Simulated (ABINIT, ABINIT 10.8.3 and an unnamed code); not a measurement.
## KF (Carobbiite): one GW calculation in two programs

Wanted: a cross-check of GW on KF (Carobbiite) between programs and kinds of potentials.

Calculated with ABINIT 10.8.3 and the unnamed code; PBE and many-body steps on it, plane waves.

### 1. The starting structure

It takes space group Fm-3m (No. 225, cubic). The conventional cell has a = 5.344 Å, b = 5.344 Å, c = 5.344 Å, α = 90.00°, β = 90.00°, γ = 90.00°. K has 6 F at 2.67 Å nearest. Nearest to F lie 6 K at 2.67 Å. Farther neighbours and most contacts between anions are not listed.

As a file:

```cif
data_structure
_symmetry_space_group_name_H-M 'P 1'
_symmetry_Int_Tables_number 1
_cell_length_a 3.7786
_cell_length_b 3.7786
_cell_length_c 3.7786
_cell_angle_alpha 60.000
_cell_angle_beta 60.000
_cell_angle_gamma 60.000
_cell_volume 38.15
loop_
_atom_site_label
_atom_site_type_symbol
_atom_site_fract_x
_atom_site_fract_y
_atom_site_fract_z
_atom_site_occupancy
K1 K 0.00000 0.00000 0.00000 1
F2 F 0.50000 0.50000 0.50000 1
```

The cell and positions come from the Crystallography Open Database and are kept as given unless a step says otherwise.

### 2. Empty states on the mesh, 6×6×6 mesh, 708 bands

This step: ABINIT 10.8.3; DFT, PBE, plane waves, norm-conserving pseudopotentials.

The sums over transitions need many empty states on a uniform mesh; this step solves for them.

Contents of run.abi:

```
acell 3*1.0 Angstrom
rprim 
  -0.000000000000 2.671850000000 2.671850000000
  2.671850000000 -0.000000000000 2.671850000000
  2.671850000000 2.671850000000 0.000000000000
ntypat 2
znucl 19 9
natom 2
typat 1 2
xred 
  0.000000000000 0.000000000000 0.000000000000
  0.500000000000 0.500000000000 0.500000000000
pp_dirpath "pseudos"
pseudos "K.upf, F.upf"
ecut 36
ngkpt 6 6 6
nshiftk 1
shiftk 0 0 0
kptopt 1
chksymbreak 0
irdden 1
istwfk *1
nband 708
prtvol 0
optdriver 6
gwr_task "HDIAGO"
paral_kgb 0
occopt 1
indata_prefix "in"
outdata_prefix "out"
tmpdata_prefix "tmp"
```

Run with:

```bash
$ OMP_NUM_THREADS=1 mpirun -n 8 abinit run.abi > log
```

The log of the run:

```text
.Version 10.8.3 of ABINIT. v10.8.2 released Aug 2026.

 Symmetries : space group Fm -3 m (#225); Bravais cF (face-center cubic)
[... echo of the input left out ...]
== DATASET  1 ==================================================================
-   mpi_nproc: 8, omp_nthreads: 1 (-1 if OMP is not activated)

--- !DatasetInfo
iteration_state: {dtset: 1, }
dimensions: {natom: 2, nkpt: 16, mband: 708, nsppol: 1, nspinor: 1, nspden: 1, mpw: 2685, }
cutoff_energies: {ecut:  36.0, pawecutdg:  -1.0, }
[...]
Direct band gap semiconductor
 Fundamental gap:     6.199 (eV)
   VBM:     0.131 (eV) at k: [ 0.0000E+00,  0.0000E+00,  0.0000E+00]
   CBM:     6.330 (eV) at k: [ 0.0000E+00,  0.0000E+00,  0.0000E+00]
 Direct gap:         6.199 (eV) at k: [ 0.0000E+00,  0.0000E+00,  0.0000E+00]

== END DATASET(S) ==============================================================
================================================================================

 -outvars: echo values of variables after computation  --------
           etotal      0.0000000000E+00
            nband         708
             nkpt          16
          spgroup         225
 [... the other variables as echoed above ...]

 Calculation completed.
```

Wall time 37 s (8 MPI ranks of Arm Neoverse V1, shared host); peak memory 3.7 GiB.

Numbers from this step:

| Item | Value |
| --- | --- |
| gap | 6.199 eV |
| k of the valence top | 0, 0, 0 |
| k of the conduction bottom | 0, 0, 0 |
| least direct gap | 6.199 eV |
| k points computed | 16 |
| lowest point of the top converged band, above the valence top | 390.3015 eV |

On this mesh the gap is 6.199 eV.

The density comes from a self-consistent run that is not shown.

### 3. Screening, 6×6×6 mesh, 290 bands, screening to 283 eV

The RPA dielectric matrix is built and inverted for each q.

This step: RPA screening on PBE, plane waves, norm-conserving pseudopotentials.

run.abi: that of step 2 with these lines changed.

```diff
@@ -20,10 +20,11 @@
 chksymbreak 0
-irdden 1
 istwfk *1
-nband 708
-prtvol 0
-optdriver 6
-gwr_task "HDIAGO"
-paral_kgb 0
 occopt 1
+irdwfk 1
+optdriver 3
+nband 290
+ecuteps 10.4
+inclvkb 2
+awtr 1
+symchi 1
 indata_prefix "in"
```

The log of the run:

```text
.Version 10.8.3 of ABINIT. v10.8.2 released Aug 2026.

 Symmetries : space group Fm -3 m (#225); Bravais cF (face-center cubic)
[... echo of the input left out ...]
== DATASET  1 ==================================================================
-   mpi_nproc: 8, omp_nthreads: 1 (-1 if OMP is not activated)

--- !DatasetInfo
iteration_state: {dtset: 1, }
dimensions: {natom: 2, nkpt: 16, mband: 290, nsppol: 1, nspinor: 1, nspden: 1, mpw: 2685, }
cutoff_energies: {ecut:  36.0, pawecutdg:  -1.0, }
electrons: {nelect:   1.60000000E+01, charge:   0.00000000E+00, occopt:   1.00000000E+00, tsmear:   1.00000000E-02, }

 SCREENING: Calculation of the susceptibility and dielectric matrices

 Based on a program developped by R.W. Godby, V. Olevano, G. Onida, and L. Reining.
 Incorporated in ABINIT by V. Olevano, G.-M. Rignanese, and M. Torrent.
.Using double precision arithmetic ; gwpc =  8

[... cell and pseudopotentials left out ...]
--------------------------------------------------------------------------------

 ==== K-mesh for the wavefunctions ====
 Number of points in the irreducible wedge :    16
[... list of points left out ...]
 Together with 48 symmetry operations and time-reversal symmetry
 yields   216 points in the full Brillouin Zone.

 ==== Q-mesh for the screening function ====
 Number of points in the irreducible wedge :    16
[... list of points left out ...]
 Together with 48 symmetry operations and time-reversal symmetry
 yields   216 points in the full Brillouin Zone.

 setmesh: FFT mesh size selected  =    30x   30x   30
          total number of points  =        27000

 vcoul_init : cutoff-mode = AUXILIARY_FUNCTION
 q-points for optical limit:   1
     1)      0.000010    0.000020    0.000030

- screening: taking advantage of time-reversal symmetry
- Maximum band index for partially occupied states nbvw = 8
- Remaining bands to be divided among processors   nbcw = 282
- Number of bands treated by each node ~35

 Number of electrons calculated from density =   16.0000; Expected =   16.0000
 average of density, n =  0.062152
 r_s =    1.5661
 omega_plasma =   24.0483 [eV]

 calculating chi0 at frequencies [eV] :
  1    0.000000E+00    0.000000E+00
  2    0.000000E+00    2.404829E+01

--------------------------------------------------------------------------------
  q-point number  1        q = ( 0.000000, 0.000000, 0.000000) [r.l.u.]
--------------------------------------------------------------------------------
[... chi0 elements left out ...]
 For q-point:  0.000010 0.000020 0.000030
  dielectric constant =   1.8935
  dielectric constant without local fields =   2.1064

  Average fulfillment of the sum rule on Im[epsilon] for q-point    1 :     86.25  [%]
[... wings left out ...]
  q-point number  2        q = ( 0.166667, 0.000000, 0.000000) [r.l.u.]
--------------------------------------------------------------------------------
[... chi0 elements left out ...]
  Average fulfillment of the sum rule on Im[epsilon] for q-point    2 :     90.34  [%]

 [... 14 further q-points ...]
```

Elapsed: 5.5 min, on 8 MPI ranks; peak memory 3.8 GiB; 44 min of CPU time.

This step gave:

| Item | Value |
| --- | --- |
| ε∞ with local fields, on this mesh, along the program's q direction | 1.893 |
| the same without local fields | 2.106 |
| plasma frequency | 24.05 eV |
| plane waves in the screening matrix | 411 |

Local fields lower ε∞ by 10 %.

### 4. ABINIT, norm-conserving, Godby-Needs plasmon pole

The self-energy is evaluated for the states that the input lists, and the levels follow from it, in one-shot runs by the linearised quasiparticle equation.

This step: G0W0 on PBE, plane waves, norm-conserving pseudopotentials.

run.abi: that of step 3 with these lines changed.

```diff
@@ -23,8 +23,15 @@
 irdwfk 1
-optdriver 3
+optdriver 4
 nband 290
+gwcalctyp 0
+ecutsigx 36
+symsigma 1
+nkptgw 1
+kptgw 
+  0.0000000000 0.0000000000 0.0000000000
+bdgw 
+  6 12
 ecuteps 10.4
-inclvkb 2
-awtr 1
-symchi 1
+irdscr 1
+ppmodel 1
 indata_prefix "in"
```

The log of the run:

```text
.Version 10.8.3 of ABINIT. v10.8.2 released Aug 2026.

 Symmetries : space group Fm -3 m (#225); Bravais cF (face-center cubic)
[... echo of the input left out ...]
== DATASET  1 ==================================================================
-   mpi_nproc: 8, omp_nthreads: 1 (-1 if OMP is not activated)

--- !DatasetInfo
iteration_state: {dtset: 1, }
dimensions: {natom: 2, nkpt: 16, mband: 290, nsppol: 1, nspinor: 1, nspden: 1, mpw: 2685, }
cutoff_energies: {ecut:  36.0, pawecutdg:  -1.0, }
electrons: {nelect:   1.60000000E+01, charge:   0.00000000E+00, occopt:   1.00000000E+00, tsmear:   1.00000000E-02, }

 SIGMA: Calculation of the GW corrections

 Based on a program developped by R.W. Godby, V. Olevano, G. Onida, and L. Reining.
 Incorporated in ABINIT by V. Olevano, G.-M. Rignanese, and M. Torrent.
.Using double precision arithmetic ; gwpc =  8

[... cell and pseudopotentials left out ...]
--------------------------------------------------------------------------------

 ==== K-mesh for the wavefunctions ====
 Number of points in the irreducible wedge :    16
[... list of points left out ...]
 Together with 48 symmetry operations and time-reversal symmetry
 yields   216 points in the full Brillouin Zone.

 ==== Q-mesh for screening function ====
 Number of points in the irreducible wedge :    16
[... list of points left out ...]
 Together with 48 symmetry operations and time-reversal symmetry
 yields   216 points in the full Brillouin Zone.

 vcoul_init : cutoff-mode = AUXILIARY_FUNCTION
 q-points for optical limit:   1
     1)      0.000010    0.000020    0.000030
 setmesh: FFT mesh size selected  =    40x   40x   40
          total number of points  =        64000

 Number of electrons calculated from density =   16.0000; Expected =   16.0000
 average of density, n =  0.062152
 r_s =    1.5661
 omega_plasma =   24.0483 [eV]

 === KS Band Gaps ===
  >>>> For spin  1
   Minimum direct gap =   6.1994 [eV], located at k-point      :   0.0000  0.0000  0.0000
   Fundamental gap    =   6.1994 [eV], Top of valence bands at :   0.0000  0.0000  0.0000
                                       Bottom of conduction at :   0.0000  0.0000  0.0000
 SIGMA fundamental parameters:
 PLASMON POLE MODEL  1
 number of plane-waves for SigmaX                 2685
 number of plane-waves for SigmaC and W            411
 number of plane-waves for wavefunctions          2685
 number of bands                                   290
 number of independent spin polarizations            1
 number of spinorial components                      1
 number of k-points in IBZ                          16
 number of q-points in IBZ                          16
 number of symmetry operations                      48
 number of k-points in BZ                          216
 number of q-points in BZ                          216
 number of frequencies for dSigma/dE                 9
 frequency step for dSigma/dE [eV]                0.25
 number of omega for Sigma on real axis              0
 max omega for Sigma on real axis  [eV]           0.00
 zcut for avoiding poles [eV]                     0.10

 EPSILON^-1 parameters (SCR file):
 dimension of the eps^-1 matrix on file            411
 dimension of the eps^-1 matrix used               411
 number of plane-waves for wavefunctions          2685
 number of bands                                   290
 number of q-points in IBZ                          16
 number of frequencies                               2
 number of real frequencies                          1
 number of imag frequencies                          1

 matrix elements of self-energy operator (all in [eV])

 Perturbative Calculation

--- !SelfEnergy_ee
iteration_state: {dtset: 1, }
kpoint     : [   0.000,    0.000,    0.000, ]
spin       : 1
KS_gap     :    6.199
QP_gap     :    9.703
Delta_QP_KS:    3.503
data: !SigmaeeData |
     Band     E0 <VxcDFT>   SigX SigC(E0)      Z dSigC/dE  Sig(E)    E-E0       E
        6   0.131 -21.899 -29.568   4.513   0.804  -0.244 -24.436  -2.537  -2.406
        7   0.131 -21.899 -29.568   4.513   0.804  -0.244 -24.436  -2.537  -2.406
        8   0.131 -21.899 -29.568   4.513   0.804  -0.244 -24.436  -2.537  -2.406
        9   6.330  -7.969  -4.027  -2.865   0.897  -0.115  -7.003   0.966   7.296
       10  10.825 -10.841  -4.975  -3.272   0.890  -0.124  -8.534   2.307  13.132
       11  10.825 -10.841  -4.975  -3.272   0.890  -0.124  -8.534   2.307  13.132
       12  10.825 -10.841  -4.975  -3.272   0.890  -0.124  -8.534   2.307  13.132

== END DATASET(S) ==============================================================
================================================================================

 -outvars: echo values of variables after computation  --------
           etotal      0.0000000000E+00
            nband         290
             nkpt          16
          spgroup         225
 [... the other variables as echoed above ...]

 Calculation completed.
```

Run time: 36 s. Hardware: 8 MPI ranks; peak memory 4.1 GiB; 4.8 min of CPU time.

Numbers from this step:

* G0W0 gap on the points computed: 9.702 eV
* starting gap on the mesh: 6.199 eV
* k of the valence top: 0, 0, 0
* k of the conduction bottom: 0, 0, 0
* Z at the valence top: 0.804
* Z at the conduction bottom: 0.897
* least direct G0W0 gap on the computed points: 9.702 eV

The gap on the mesh goes from 6.20 eV to 9.70 eV, a correction of +3.50 eV.

### 5. Screening, 6×6×6 mesh, 290 bands, screening to 283 eV

This step: RPA screening on PBE, plane waves, norm-conserving pseudopotentials.

run.abi: that of step 4 with these lines changed.

```diff
@@ -23,15 +23,14 @@
 irdwfk 1
-optdriver 4
+optdriver 3
 nband 290
-gwcalctyp 0
-ecutsigx 36
-symsigma 1
-nkptgw 1
-kptgw 
-  0.0000000000 0.0000000000 0.0000000000
-bdgw 
-  6 12
 ecuteps 10.4
-irdscr 1
-ppmodel 1
+inclvkb 2
+awtr 1
+symchi 1
+gwcalctyp 2
+nfreqre 16
+freqremax 40 eV
+nfreqim 8
+spmeth 1
+nomegasf 120
 indata_prefix "in"
```

The log of the run:

```text
.Version 10.8.3 of ABINIT. v10.8.2 released Aug 2026.

 Symmetries : space group Fm -3 m (#225); Bravais cF (face-center cubic)
[... echo of the input left out ...]
== DATASET  1 ==================================================================
-   mpi_nproc: 8, omp_nthreads: 1 (-1 if OMP is not activated)

--- !DatasetInfo
iteration_state: {dtset: 1, }
dimensions: {natom: 2, nkpt: 16, mband: 290, nsppol: 1, nspinor: 1, nspden: 1, mpw: 2685, }
cutoff_energies: {ecut:  36.0, pawecutdg:  -1.0, }
electrons: {nelect:   1.60000000E+01, charge:   0.00000000E+00, occopt:   1.00000000E+00, tsmear:   1.00000000E-02, }

 SCREENING: Calculation of the susceptibility and dielectric matrices

 Based on a program developped by R.W. Godby, V. Olevano, G. Onida, and L. Reining.
 Incorporated in ABINIT by V. Olevano, G.-M. Rignanese, and M. Torrent.
.Using double precision arithmetic ; gwpc =  8

[... cell and pseudopotentials left out ...]
--------------------------------------------------------------------------------

 ==== K-mesh for the wavefunctions ====
 Number of points in the irreducible wedge :    16
[... list of points left out ...]
 Together with 48 symmetry operations and time-reversal symmetry
 yields   216 points in the full Brillouin Zone.

 ==== Q-mesh for the screening function ====
 Number of points in the irreducible wedge :    16
[... list of points left out ...]
 Together with 48 symmetry operations and time-reversal symmetry
 yields   216 points in the full Brillouin Zone.

 setmesh: FFT mesh size selected  =    30x   30x   30
          total number of points  =        27000

 vcoul_init : cutoff-mode = AUXILIARY_FUNCTION
 q-points for optical limit:   1
     1)      0.000010    0.000020    0.000030

- screening: taking advantage of time-reversal symmetry
- Maximum band index for partially occupied states nbvw = 8
- Remaining bands to be divided among processors   nbcw = 282
- Number of bands treated by each node ~35

 Number of electrons calculated from density =   16.0000; Expected =   16.0000
 average of density, n =  0.062152
 r_s =    1.5661
 omega_plasma =   24.0483 [eV]

 calculating chi0 at frequencies [eV] :
  1    0.000000E+00    0.000000E+00
  2    2.666667E+00    0.000000E+00
  3    5.333333E+00    0.000000E+00
[...]
23    0.000000E+00    6.124681E+01
 24    0.000000E+00    8.623617E+01

--------------------------------------------------------------------------------
  q-point number  1        q = ( 0.000000, 0.000000, 0.000000) [r.l.u.]
--------------------------------------------------------------------------------
[... chi0 elements left out ...]
  [... further frequencies ...]

 No. of calculated frequencies >  15, stop printing
 For q-point:  0.000010 0.000020 0.000030
  dielectric constant =   1.9010
  dielectric constant without local fields =   2.1156

  Average fulfillment of the sum rule on Im[epsilon] for q-point    1 :     86.25  [%]
[... wings left out ...]
  q-point number  2        q = ( 0.166667, 0.000000, 0.000000) [r.l.u.]
--------------------------------------------------------------------------------
[... chi0 elements left out ...]
  [... further frequencies ...]

 No. of calculated frequencies >  15, stop printing
  Average fulfillment of the sum rule on Im[epsilon] for q-point    2 :     90.35  [%]

 [... 14 further q-points ...]
```

Wall time 14 min (8 MPI ranks); peak memory 4.9 GiB; 1.9 h of CPU time.

This step gave:

```yaml
eps_infinity_with_local_fields_on_this_mesh_along_the_program_s_q_direction: 1.901
the_same_without_local_fields: 2.116
plasma_frequency: 24.05 eV
plane_waves_in_the_screening_matrix: 411
```

(Part 1 of 2 ends here.)

[Paths, hosts, dates, memory and timing lines, banners, echoed tables and standing remarks are left out of the program output.]

[Logs are printed without paths, hosts, clocks, repeated set-up lines and the standing remarks that a program may print on its own settings, such as how far it seeks lower states.]

[Runs of the session that timed out or met a known fault of the program may be left out.]

[Hosts, paths, dates, database ids (printed as entryN), source tags and the programs' standing remarks are cut or masked in the printed files.]

[G0W0 gaps are taken among the corrected bands and points alone; a level outside them can change the order at an edge.]

[Where the unnamed code stands beside ABINIT at settings called matched, ABINIT's density can come from a denser mesh and the files from another edition; pairs whose starting gaps differed by over 0.03 eV were left out, so agreement reads better than it is.]
